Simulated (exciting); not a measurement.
GaS, space group R-3m, Ga K edge of atom 1, with 3 S at 2.34 Å and 1 Ga at 2.44 Å (distorted tetrahedral, site symmetry 3m); the tensor is averaged over the atoms equivalent by symmetry. Method: exciting, all-electron LAPW+lo, LDA, exchange and screened direct term (singlet BSE), 3×3×3 shifted k points, 31 conduction bands, |G+q| up to 3 bohr⁻¹, full RPA screening with nempty = 60, Lorentzian half width 0.91 eV.

```xyz
4
Lattice="1.8018 1.0403 7.9893 -1.8018 1.0403 7.9893 0.0000 -2.0806 7.9893" Properties=species:S:1:pos:R:3 pbc="T T T"
Ga    0.0000    0.0000    1.2181
Ga    0.0000    0.0000   22.7498
S     0.0000    0.0000   18.2623
S     0.0000    0.0000    5.7056
```

Energy from the Kohn–Sham onset, core level to the lowest empty state found on the meshes used; scaled to the maximum of the polarisation mean:

| E (eV) | curve 1 | curve 2 |
| --- | --- | --- |
| -8.5 | 0.03 | 0.02 |
| -8.0 | 0.03 | 0.02 |
| -7.5 | 0.04 | 0.03 |
| -7.0 | 0.04 | 0.03 |
| -6.5 | 0.04 | 0.03 |
| -6.0 | 0.05 | 0.04 |
| -5.5 | 0.06 | 0.04 |
| -5.0 | 0.07 | 0.05 |
| -4.5 | 0.08 | 0.06 |
| -4.0 | 0.10 | 0.07 |
| -3.5 | 0.13 | 0.08 |
| -3.0 | 0.17 | 0.11 |
| -2.5 | 0.24 | 0.14 |
| -2.0 | 0.35 | 0.19 |
| -1.5 | 0.55 | 0.28 |
| -1.0 | 0.85 | 0.39 |
| -0.5 | 1.04 | 0.54 |
| 0.0 | 1.01 | 0.71 |
| 0.5 | 0.97 | 0.80 |
| 1.0 | 1.03 | 0.82 |
| 1.5 | 1.08 | 0.84 |
| 2.0 | 1.03 | 0.89 |
| 2.5 | 0.93 | 1.00 |
| 3.0 | 0.89 | 1.10 |
| 3.5 | 0.87 | 1.04 |
| 4.0 | 0.77 | 0.85 |
| 4.5 | 0.66 | 0.67 |
| 5.0 | 0.57 | 0.57 |
| 5.5 | 0.50 | 0.55 |
| 6.0 | 0.46 | 0.55 |
| 6.5 | 0.45 | 0.55 |
| 7.0 | 0.45 | 0.56 |
| 7.5 | 0.47 | 0.59 |
| 8.0 | 0.48 | 0.61 |
| 8.5 | 0.49 | 0.64 |
| 9.0 | 0.49 | 0.66 |
| 9.5 | 0.51 | 0.66 |
| 10.0 | 0.53 | 0.60 |
| 10.5 | 0.54 | 0.54 |
| 11.0 | 0.55 | 0.50 |
| 11.5 | 0.54 | 0.48 |
| 12.0 | 0.52 | 0.48 |
| 12.5 | 0.51 | 0.48 |
| 13.0 | 0.49 | 0.48 |
| 13.5 | 0.46 | 0.46 |
| 14.0 | 0.44 | 0.43 |
| 14.5 | 0.44 | 0.42 |
| 15.0 | 0.44 | 0.42 |
| 15.5 | 0.42 | 0.42 |
| 16.0 | 0.39 | 0.42 |
| 16.5 | 0.38 | 0.43 |
| 17.0 | 0.37 | 0.43 |
| 17.5 | 0.36 | 0.39 |

Question: The curves are the diagonal elements of Im ε for ε ∥ c and ⊥ c. Which is which?

Curve 1: ε ⊥ c, maxima -0.4 eV (1.05), 1.5 eV (1.08) and 10.9 eV (0.55). Curve 2: ε ∥ c, maxima 3.1 eV (1.10), 9.2 eV (0.66) and 16.9 eV (0.43). A K edge probes the empty p states along ε, which follow the bonds' lengths and directions.

Wall times in the study that this comes from, which may hold more runs than are used here (exciting, LDA, LAPW, GaS, 4 atoms, k-mesh 3×3×3), all on 4 MPI ranks of Intel Xeon at 2.70GHz, shared host:

| run | empty bands | runs | wall time |
| --- | --- | --- | --- |
| SCF | – | 2 | 33 to 34 s each |
| core-level BSE | 31 | 1 | 15 min |

Each time is that of one step. Some steps read the files of earlier runs, which need not all be listed here.

[Banner, clock and machine lines of the logs are left out without a mark of their own.]

[Logs are printed without paths, hosts, clocks, repeated set-up lines and the standing remarks that a program may print on its own settings, such as how far it seeks lower states.]

[Hosts, paths, dates, database ids (printed as entryN), source tags and the programs' standing remarks are cut or masked in the printed files.]
